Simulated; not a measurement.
# KBr (Fm-3m): V_Br, q = −1

How does the lattice of KBr (Fm-3m) respond to V_Br at charge −1, and which states lie at the filling edge? The model is a cell of 54 host atoms with 1 Br taken out.

Calculated with an electronic-structure code; plane-wave PAW DFT, PBEsol; relaxation and single points of a defect supercell at fixed charge in a uniform background.

### 1. The starting structure

The cell holds 53 atoms: 27 K and 26 Br. Cell: a = 13.895 Å, b = 13.895 Å, c = 13.895 Å, α = 60.0°, β = 60.0°, γ = 60.0°. It derives from KBr (space group Fm-3m). Nearest the centre at fractional (0.500, 0.500, 0.500): K46 at 3.27 Å, K50 at 3.27 Å, K34 at 3.27 Å, K28 at 3.27 Å, K44 at 3.27 Å, K32 at 3.27 Å, Br10 at 4.63 Å, Br22 at 4.63 Å. The cell carries charge −1.

Structure file:

```xyz
53
Lattice="0.0000 9.8249 9.8249 9.8249 0.0000 9.8249 9.8249 9.8249 0.0000" Properties=species:S:1:pos:R:3 pbc="T T T"
K     0.0000    0.0000    0.0000
Br    3.2750    3.2750    3.2750
K     3.2750    3.2750    0.0000
Br    6.5499    6.5499    3.2750
K     6.5499    6.5499    0.0000
Br    9.8249    9.8249    3.2750
K     3.2750    0.0000    3.2750
Br    6.5499    3.2750    6.5499
K     6.5499    3.2750    3.2750
Br    9.8249    6.5499    6.5499
K     9.8249    6.5499    3.2750
Br   13.0999    9.8249    6.5499
K     6.5499    0.0000    6.5499
Br    9.8249    3.2750    9.8249
K     9.8249    3.2750    6.5499
Br   13.0999    6.5499    9.8249
K    13.0999    6.5499    6.5499
Br   16.3748    9.8249    9.8249
K     0.0000    3.2750    3.2750
Br    3.2750    6.5499    6.5499
K     3.2750    6.5499    3.2750
Br    6.5499    9.8249    6.5499
K     6.5499    9.8249    3.2750
Br    9.8249   13.0999    6.5499
K     3.2750    3.2750    6.5499
Br    6.5499    6.5499    9.8249
K     6.5499    6.5499    6.5499
K     9.8249    9.8249    6.5499
Br   13.0999   13.0999    9.8249
K     6.5499    3.2750    9.8249
Br    9.8249    6.5499   13.0999
K     9.8249    6.5499    9.8249
Br   13.0999    9.8249   13.0999
K    13.0999    9.8249    9.8249
Br   16.3748   13.0999   13.0999
K     0.0000    6.5499    6.5499
Br    3.2750    9.8249    9.8249
K     3.2750    9.8249    6.5499
Br    6.5499   13.0999    9.8249
K     6.5499   13.0999    6.5499
Br    9.8249   16.3748    9.8249
K     3.2750    6.5499    9.8249
Br    6.5499    9.8249   13.0999
K     6.5499    9.8249    9.8249
Br    9.8249   13.0999   13.0999
K     9.8249   13.0999    9.8249
Br   13.0999   16.3748   13.0999
K     6.5499    6.5499   13.0999
Br    9.8249    9.8249   16.3748
K     9.8249    9.8249   13.0999
Br   13.0999   13.0999   16.3748
K    13.0999   13.0999   13.0999
Br   16.3748   16.3748   16.3748
```

Known beforehand: the electronic dielectric constant, 2.62, and the static one, 5.31, from a response run on this crystal (DFPT, PBEsol) at that run's own cell.

The cell's shortest repeat is 13.9 Å.

The run is spin-polarised, with the moment locked to 2 μB.

### 2. Relaxation, PBEsol

Each atom starts 0.05 Å or so off its site in a random direction: a symmetric start keeps its symmetry, and would miss off-centre moves and Jahn–Teller distortions. Forces are taken at one point at (¼, ¼, ¼). The cell holds 1 electron more than the neutral one, with a uniform background that keeps it neutral on the whole. The moment is locked at 2 μB to get this spin state; other moments, where tried, are runs of their own.

File qm1_M2.relax/input.yaml:

```yaml
crystal:
  lattice:
    - [0.0, 3.27496591, 3.27496591]
    - [3.27496591, 0.0, 3.27496591]
    - [3.27496591, 3.27496591, 0.0]
  atoms:
    - { symbol: K, position: [0.0, 0.0, 0.0] }
    - { symbol: Br, position: [0.5, 0.5, 0.5] }
  supercell: [3, 3, 3]
  defects: [{ vacancy: 27 }]
total_charge: -1
basis:
  ecutwfc: 420
  xc_grid: 2
hamiltonian:
  xc: pbesol
  pseudopotentials: { kind: paw, paw: { folder: soft_1 }, xc_functional: pbe }
kpoints:
  mp_grid: { grid: [1, 1, 1], shift: [0.25, 0.25, 0.25] }
magnetization:
  spin_polarized: true
  initial_magnetization: 2
  spin_locking: { lock_magnetization: hard }
scf:
  occupations: { method: fixed }
  max_iter: 60
output:
  forces: true
  charged_corrections: { epsilon: 2.62, static_epsilon: 5.31 }
relax:
  f_tol: 0.02
  max_steps: 80
  random_displacement: { amplitude: 0.05, seed: 6246 }
checkpoint:
  write: "../qm1_M2.relax.run"
  compress: false
  write_wavefunctions: true
  write_every: 100000
```

On the command line:

```console
dft run input.yaml --threads 4 --pin off --max-ram 15073MiB --backend cpu --events-out ev --progress --plain --runs-dir out
```

Numbers of over 12 decimals in the logs are rounded to 6 here.

What it wrote:

```text
[... repeated set-up lines and file paths are left out, and long positions are rounded to six places ...]
Engine: dft, aarch64-unknown-linux-gnu
Pseudopotentials: kind: paw
Pseudopotential: K, paw, valence charge 9, recommended cutoff 420 eV (normal), soft_1/K.paw
Pseudopotential: Br, paw, valence charge 7, recommended cutoff 420 eV (normal), soft_1/Br.paw
Functional definition: PBEsol
  exchange = pbesol_x
  correlation = pbesol_c
Crystal: 53 atoms, lattice volume = 1896.768 Å³
Basis set: ecut = 420 eV, 37117 PW (Γ), exchange–correlation on 192×192×192 points (8 copies of the dense FFT grid, shifted against one another)
Bands: 267, of which v1, the nominal top of the filled ones, is band 213 counted from 1 (212 counted from 0)
Symmetry: 1 space group operations
k-points: 1
Non-local potential: K, projectors of the file, l = 0: 3, l = 1: 2, l = 2: 2
Non-local potential: Br, projectors of the file, l = 0: 2, l = 1: 2, l = 2: 2
PAW form: soft (Blöchl's): semilocal exchange-correlation on the pseudo side does not see the compensation charge
PAW frozen core: K, regenerated for the run's functional, and the local potential with it (the file was generated under x = pbe(κ = 0.804, μ = 0.219515), c = pbe(β = 0.066725))
PAW frozen core: Br, regenerated for the run's functional, and the local potential with it (the file was generated under x = pbe(κ = 0.804, μ = 0.219515), c = pbe(β = 0.066725))
PAW one-centre angular grid: K, 110 points (default); XC on 64 Gauss nodes
PAW one-centre angular grid: Br, 110 points (default); XC on 64 Gauss nodes
Initial density: superposition of atomic densities (chi_scale 0.1, normalization cell, long waves kept (reshape's long-wave potential 0.22 eV rms))
Starting moments: Σ|m| = 2 μB on 53 of 53 sites
Initial wavefunctions: pseudopotential atomic-orbital guess
Functional: x = pbesol(κ = 0.804, μ = 0.123457), c = pbesol(β = 0.046)
SCF iter   1: F=—  HF=-112183.325910 eV  |F-HF|=—  |Δ(HF+E_count)|=         —  Δρ=1.79e-2 (↑1.71e-2 ↓1.79e-2)  dr2=4.29e1  dr2_m=4.52e-2  M=2.000 μB ∫|m|=2.001 μB  β_m=0.30  ethr=3.10e-3  ⟨swp⟩=7.0  Hψ=1558  notcnv=0  defer=100
preconditioner: auto → Resta (q_TF=auto, 2.127 Å⁻¹)  ε∞=3.6  [insulator: Δε(μ)=0.414 eV  Ē_g=6.662 eV  n_scr=330 (ndim 8)  ℏωp=10.7 eV  f_vac=0.001  ε∞_Penn≈3.6]
spin=Collinear: Resta preconditioning applied to the charge; magnetization (m = ρ↑ − ρ↓) channel mixes plain (no charge-response kernel on spin).
SCF iter   2: F=—  HF=-112172.678088 eV  |F-HF|=—  |Δ(HF+E_count)|=    1.06e1  Δρ=1.06e-2 (↑9.98e-3 ↓1.06e-2)  dr2=1.67e1  dr2_m=2.28e-2  M=2.000 μB ∫|m|=2.001 μB  β_m=0.53  ethr=3.10e-3  ⟨swp⟩=3.0  Hψ=1007  notcnv=0  defer=103
SCF iter   3: F=—  HF=-112165.748768 eV  |F-HF|=—  |Δ(HF+E_count)|=    6.93e0  Δρ=2.65e-3 (↑2.60e-3 ↓2.65e-3)  dr2=7.92e-1  dr2_m=8.81e-4  M=2.000 μB ∫|m|=2.014 μB  β_m=0.77  ethr=3.10e-3  ⟨swp⟩=3.5  Hψ=1166  notcnv=0  defer=103
SCF iter   4: F=—  HF=-112165.630448 eV  |F-HF|=—  |Δ(HF+E_count)|=   1.18e-1  Δρ=5.79e-4 (↑5.06e-4 ↓5.79e-4)  dr2=4.40e-2  dr2_m=1.61e-4  M=2.000 μB ∫|m|=2.033 μB  β_m=0.77  ethr=1.86e-4  ⟨swp⟩=5.5  Hψ=1114  notcnv=0  defer=104
SCF iter   5: F=—  HF=-112165.652670 eV  |F-HF|=—  |Δ(HF+E_count)|=   2.22e-2  Δρ=2.03e-4 (↑1.96e-4 ↓2.03e-4)  dr2=4.74e-3  dr2_m=2.46e-5  M=2.000 μB ∫|m|=2.037 μB  β_m=0.89  ethr=1.03e-5  ⟨swp⟩=5.0  Hψ=759  notcnv=0  defer=104
SCF iter   6: F=—  HF=-112165.663499 eV  |F-HF|=—  |Δ(HF+E_count)|=   1.08e-2  Δρ=4.75e-5 (↑4.75e-5 ↓4.38e-5)  dr2=2.07e-4  dr2_m=4.18e-7  M=2.000 μB ∫|m|=2.040 μB  β_m=0.94  ethr=1.11e-6  ⟨swp⟩=4.5  Hψ=911  notcnv=0  defer=104
SCF iter   7: F=—  HF=-112165.663733 eV  |F-HF|=—  |Δ(HF+E_count)|=   2.34e-4  Δρ=1.42e-5 (↑1.39e-5 ↓1.42e-5)  dr2=1.65e-5  dr2_m=5.16e-8  M=2.000 μB ∫|m|=2.040 μB  β_m=0.95  ethr=4.85e-8  ⟨swp⟩=3.0  Hψ=837  notcnv=0  defer=104
SCF iter   8: F=-112165.663749 eV  HF=-112165.663749 eV  |F-HF|=4.38e-7  |Δ(HF+E_count)|=   1.54e-5  Δρ=3.42e-6 (↑3.13e-6 ↓3.42e-6)  dr2=9.68e-7  dr2_m=4.15e-9  M=2.000 μB ∫|m|=2.040 μB  ethr=2.35e-9  ⟨swp⟩=4.5  Hψ=1346  notcnv=0
SCF 1 converged in 8 iterations: F = -112165.663749 eV  dr2 = 9.68e-7
  greatest PAW one-centre occupation: 0.987 electrons in one spin orbital (limit 2), on the K atom at site 43 (counted from 0), in its partial waves of l = 0
relax step   1: F+E_penalty+E_count = -112165.66374914 eV  Δ(F+E_penalty+E_count) = +0.000e0 eV  max|allowed force component| = 1.197e-1 eV/Å  Δτ_max = 0.0000 Å  (8 SCF iters, dr2 threshold 1.00e-5 eV, accepted)
[... the SCF cycles and remarks between the steps are left out from here to the last step ...]
relax step   2: F+E_penalty+E_count = -112165.75521127 eV  Δ(F+E_penalty+E_count) = -9.146e-2 eV  max|allowed force component| = 6.441e-2 eV/Å  Δτ_max = 0.0430 Å  (6 SCF iters, dr2 threshold 8.96e-7 eV, accepted)
SCF iter   1: F=—  HF=-112165.788056 eV  |F-HF|=—  |Δ(HF+E_count)|=         —  Δρ=4.36e-4 (↑4.03e-4 ↓4.36e-4)  dr2=2.01e-2  dr2_m=2.00e-5  M=2.000 μB ∫|m|=2.040 μB  β_m=0.30  ethr=9.52e-5  ⟨swp⟩=5.5  Hψ=1102  notcnv=0  defer=103
SCF iter   2: F=—  HF=-112165.784509 eV  |F-HF|=—  |Δ(HF+E_count)|=   3.55e-3  Δρ=2.83e-4 (↑2.60e-4 ↓2.83e-4)  dr2=9.18e-3  dr2_m=1.05e-5  M=2.000 μB ∫|m|=2.040 μB  β_m=0.59  ethr=4.72e-6  ⟨swp⟩=2.0  Hψ=578  notcnv=0  defer=104
SCF iter   3: F=—  HF=-112165.781807 eV  |F-HF|=—  |Δ(HF+E_count)|=   2.70e-3  Δρ=8.35e-5 (↑8.35e-5 ↓7.81e-5)  dr2=3.20e-4  dr2_m=4.59e-7  M=2.000 μB ∫|m|=2.040 μB  β_m=0.80  ethr=2.16e-6  ⟨swp⟩=2.0  Hψ=759  notcnv=0  defer=104
SCF iter   4: F=—  HF=-112165.781828 eV  |F-HF|=—  |Δ(HF+E_count)|=   2.05e-5  Δρ=3.52e-5 (↑3.34e-5 ↓3.52e-5)  dr2=1.57e-4  dr2_m=3.70e-8  M=2.000 μB ∫|m|=2.040 μB  β_m=0.71  ethr=7.52e-8  ⟨swp⟩=2.0  Hψ=863  notcnv=0  defer=103
SCF iter   5: F=—  HF=-112165.781772 eV  |F-HF|=—  |Δ(HF+E_count)|=   5.56e-5  Δρ=1.43e-5 (↑1.42e-5 ↓1.43e-5)  dr2=2.50e-5  dr2_m=2.91e-9  M=2.000 μB ∫|m|=2.040 μB  β_m=0.85  ethr=3.68e-8  ⟨swp⟩=2.0  Hψ=676  notcnv=0  defer=102
SCF iter   6: F=—  HF=-112165.781324 eV  |F-HF|=—  |Δ(HF+E_count)|=   4.48e-4  Δρ=1.31e-6 (↑1.18e-6 ↓1.31e-6)  dr2=1.35e-7  dr2_m=6.48e-10  M=2.000 μB ∫|m|=2.040 μB  β_m=0.91  ethr=5.86e-9  ⟨swp⟩=2.0  Hψ=804  notcnv=0  defer=102
SCF iter   7: F=-112165.781324 eV  HF=-112165.781324 eV  |F-HF|=3.25e-9  |Δ(HF+E_count)|=   1.36e-7  Δρ=4.26e-7 (↑4.05e-7 ↓4.26e-7)  dr2=1.77e-8  dr2_m=4.27e-11  M=2.000 μB ∫|m|=2.040 μB  ethr=2.35e-11  ⟨swp⟩=4.5  Hψ=1370  notcnv=0
SCF 3 converged in 7 iterations: F = -112165.781324 eV  dr2 = 1.77e-8
relax step   3: F+E_penalty+E_count = -112165.78132444 eV  Δ(F+E_penalty+E_count) = -2.611e-2 eV  max|allowed force component| = 4.888e-3 eV/Å  Δτ_max = 0.0318 Å  (7 SCF iters, accepted)
NSCF: frozen V_eff on 1 k-points
the search or the solves at the SCF's close seem to have found levels that the self-consistency loop had missed (the run counts 2). By its estimate they hold under 1e-12 electrons; where the run keeps them, the occupations were computed again with them
SCF converged after 7 iterations
Stability checked in part: among states of this total moment the steps that led to this state did not find it unstable. No probe was made; neither looks for a lower state of another moment (fixed_total_moment; see scf.lower_state_search)
Magnetization: 2.0000 μB (214.0000 up, 212.0000 down)
Absolute magnetization: 2.0427 μB (∫|ρ↑−ρ↓|, with the PAW one-centre terms)
Spin contamination: 0.0008 ħ² per cell (⟨S²⟩ above its minimum at these occupations)
Per-site moments (μB) at R_I (Å): [(0.0069606, 1.353337), (0.00209108, 1.349582), (0.00582738, 1.348485), [... 50 left out ...]
Free energy (F): -112165.781324 eV
Harris-Foulkes:  -112165.781324 eV  (|F-HF|=3.25e-9)
Internal energy: -112165.781324 eV  (E = F + TS)
E sigma→0 (E₀):  -112165.781324 eV
Fermi energy:    5.499711 (↑ 5.727996, ↓ 0.963435) eV
--- Per-component energies (eV) ---
  E_band       = -3578.782105
  E_kinetic    = 10323.769708
  E_local      = -22106.371258  (includes V_loc(G=0)·N_el)
  E_nonlocal   = 1718.214060
  E_hartree    = 7364.570319
  E_xc         = -8701.538530
  E_vxc        = -7297.025450  (∫ρ·V_xc dr)
  E_paw        = -79567.880008  (= ΣΔE_a)
  E_vpaw       = -946.509293  (= ΣTr[D̂ρ^β])
  E_aug_tail   = -0.000149  (compensation charges beyond the density's cutoff)
  E_ewald      = -21201.857411
  E_core_change = 5.311946  (= ΣΔE_core)
  E_smearing   = -0.000000  (= −TS)
  E_closure    = 0.000000  (closes the sum)
  E_deformation_potential = -9.458358  (in the stress; not in F)
  Σ components = -112165.781324   (vs F -112165.781324, Δ=0.00e0)
--- Forces (eV/Å), atoms counted from 1 ---
  atom   1  K     -0.00077046     0.00138209     0.00305634
  atom   2  Br    -0.00150178    -0.00151864    -0.00035556
  [... 25 atoms left out ...]
  atom  28  K     -0.00107431    -0.00132175    -0.00173184
  [... 2 atoms left out ...]
  atom  31  Br     0.00061074    -0.00488916     0.00128704
  atom  32  K     -0.00303903     0.00300287    -0.00301851
  [... 1 atom left out ...]
  atom  34  K     -0.00015904     0.00110487    -0.00094596
  [... 4 atoms left out ...]
  atom  39  Br    -0.00397835    -0.00022227    -0.00081719
  [... 3 atoms left out ...]
  atom  43  Br     0.00012696    -0.00235145     0.00146680
  atom  44  K     -0.00143083    -0.00136643     0.00021229
  atom  45  Br    -0.00053370     0.00075713    -0.00231455
  atom  46  K      0.00278356    -0.00175663     0.00225157
  [... 3 atoms left out ...]
  atom  50  K      0.00060218     0.00150185     0.00075244
  [... 3 atoms left out ...]
  max |Σ_I F_I| component: 5.93e-5 eV/Å
--- Charged-cell corrections in eV (Makov–Payne, q = -1.000 e, ε = 5.310) ---
  F (periodic)     = -112165.781324  (uncorrected; the corrections below are reported, never added to it)
  E_corr1          = +0.316370  (monopole, q²α_M/2εL)
  F Makov-Payne    = -112165.464954  (F + E_corr1; no measured alignment; for a localised charge, not one spread in a band: unchecked)
  no potential alignment in this run, which stands beside a crystal: run the host's input off dft write-host-input, and read the two finished runs by dft place-levels (neither reads a slab, a wire or a sheet, whose cell leaves a vacuum)
--- Band table (eV) ---
  k-point 0 ↑: bands = ["-26.6269", "-26.6253", "-26.6251", "-26.6242", [... 259 left out ...] "8.7281", "8.8184", "8.8825", "8.9841"]
  k-point 0 ↓: bands = ["-26.6133", "-26.6118", "-26.6115", "-26.6107", [... 259 left out ...] "8.8211", "8.9098", "8.9689", "9.0409"]
--- Relaxed structure (3 steps of the walk, 3 accepted, 0 SCFs on fresh bases) ---
  F+E_penalty+E_count = -112165.78132444 eV   max|allowed force component| = 4.888e-3 eV/Å
  atoms:
    - { symbol: K, position: [-3.782472569492785e-5, -1.9814661975507596e-5, 0.000232] }
    - { symbol: Br, position: [0.166758, 0.166638, 0.166983] }
    [... 25 atoms left out ...]
    - { symbol: K, position: [0.333487, 0.333406, 0.666551] }
    [... 2 atoms left out ...]
    - { symbol: Br, position: [0.500332, 0.832967, 0.167102] }
    - { symbol: K, position: [0.333134, 0.666959, 0.333075] }
    [... 1 atom left out ...]
    - { symbol: K, position: [0.333526, 0.666968, 0.666994] }
    [... 4 atoms left out ...]
    - { symbol: Br, position: [0.833140, 0.167076, 0.500259] }
    [... 3 atoms left out ...]
    - { symbol: Br, position: [0.833405, 0.499934, 0.167044] }
    - { symbol: K, position: [0.666716, 0.333321, 0.333256] }
    - { symbol: Br, position: [0.833291, 0.499924, 0.500040] }
    - { symbol: K, position: [0.667108, 0.333240, 0.667165] }
    [... 3 atoms left out ...]
    - { symbol: K, position: [0.666863, 0.666699, 0.333773] }
    [... 3 atoms left out ...]
```

Wall time 2.4 min (4 threads of Arm Neoverse V1, shared host); peak memory 5 GiB.

The steps of the relaxation:

```
step  energy less that of the first step (eV)  largest force component (eV/Å)
   1                                   0.0000                          0.1197
   2                                  -0.0915                          0.0644
   3                                  -0.1176                          0.0049
```

The atoms that moved most (Å, from the sites as typed, ahead of the random displacement, the mean shift of all atoms taken out):

```
atom      dx      dy      dz  length
Br49  -0.003   0.000  -0.012   0.012
 Br6   0.003   0.003   0.010   0.011
Br18  -0.008  -0.004  -0.001   0.009
Br37   0.007   0.003   0.004   0.008
Br41  -0.003  -0.007  -0.003   0.008
Br10   0.005   0.004   0.004   0.008
Br14   0.002   0.007   0.003   0.008
Br33  -0.002  -0.005  -0.006   0.008
```

The largest force component ends at 0.0049 eV/Å, within the tolerance of 0.02 eV/Å. The energy fell by 0.12 eV, counted from the randomly displaced start.

The atoms nearest to the centre after the run:

```
atom  distance (Å)
 K28         3.273
 K44         3.276
 K50         3.277
 K32         3.279
 K34         3.281
 K46         3.284
Br10         4.622
Br22         4.622
Br26         4.623
Br31         4.626
Br16         4.627
Br39         4.627
Br12         4.628
Br33         4.629
Br24         4.629
Br29         4.629
```

(Continued in part 2 of 2.)

[Logs are printed without paths, hosts, clocks, repeated set-up lines and the standing remarks that a program may print on its own settings, such as how far it seeks lower states.]

[Hosts, paths, dates, database ids (printed as entryN), source tags and the programs' standing remarks are cut or masked in the printed files.]

[A defect's name tells the site on which it was built; relaxed atoms can leave that site.]

[For some hosts the program warned that the k-mesh of the response run may be too coarse for force constants and the static dielectric constant; such warnings are not shown here.]
